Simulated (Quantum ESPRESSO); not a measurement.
# BaF2 (Frankdicksonite): electronic free energy of the static lattice less the lowest against volume, fitted and tested on a withheld row

System: BaF2 (Frankdicksonite), 1 Ba and 2 F in the cell, space group Fm-3m. From the study “BaF2 (Frankdicksonite): a mode Grüneisen parameter, worked out”.

Method: DFT LDA, scalar-relativistic, plane waves, GBRV ultrasoft pseudopotentials (Quantum ESPRESSO 7.5). Settings shared by all rows: cutoff 55 Ry, 8×8×8 k-mesh, fixed occupations, SCF threshold 1.00e-12 Ry.

Each row is one run; the cell is scaled evenly and the fractional positions agree within 0.0002.

Computed values, one withheld (times on 4 MPI ranks of Intel Xeon Platinum 8375C at 2.90GHz (Ice Lake), shared host):

```tsv
volume (Å³/atom)	electronic free energy of the static lattice less the lowest (meV/atom)	time
17.57	17.24	13 s
18.131	4.14	9.6 s
18.692	0.00	14 s
19.253	?	13 s
19.813	13.29	14 s
```

Q: Fit the rows given and predict the electronic free energy of the static lattice less the lowest at volume = 19.253 Å³/atom.

**Law.** Energy against volume follows the Birch–Murnaghan form, which is a polynomial in the Eulerian strain: second order (which fixes B′ at 4), a parabola in t = (V/18.692)^(−2/3) − 1. In symbols, E = c0 + c1 t + c2 t², with electronic free energy of the static lattice less the lowest in meV/atom.

**Fit.** Least squares on 4 rows gives c0 = -0.029523, c1 = 10.6873 and c2 = 9467.63.

```tsv
volume (Å³/atom)	t	computed	fit	computed − fit
17.57	0.042132	17.24	17.227	0.013
18.131	0.020523	4.14	4.177	-0.037
18.692	0	0.00	-0.030	0.030
19.813	-0.038084	13.29	13.295	-0.005
```

The slope vanishes at t = -5.64e-4, so the minimum lies at V = 18.692 × (1 + t)^(−3/2) = 18.71 Å³/atom. There B = V d²E/dV² = (4/9)(1 + t)² (d²E/dt²) / V = 72 GPa.

**Prediction.** At volume = 19.253 Å³/atom, t = -0.019521, so the law predicts 3.370 meV/atom. The computed value is 3.48 meV/atom, 0.110 above the prediction. The row lies between fitted rows, so this is an interpolation.

[Host names and launcher messages were left out of these logs when they were recorded.]

[Logs are printed without paths, hosts, clocks, repeated set-up lines and the standing remarks that a program may print on its own settings, such as how far it seeks lower states.]

[Hosts, paths, dates, database ids (printed as entryN), source tags and the programs' standing remarks are cut or masked in the printed files.]
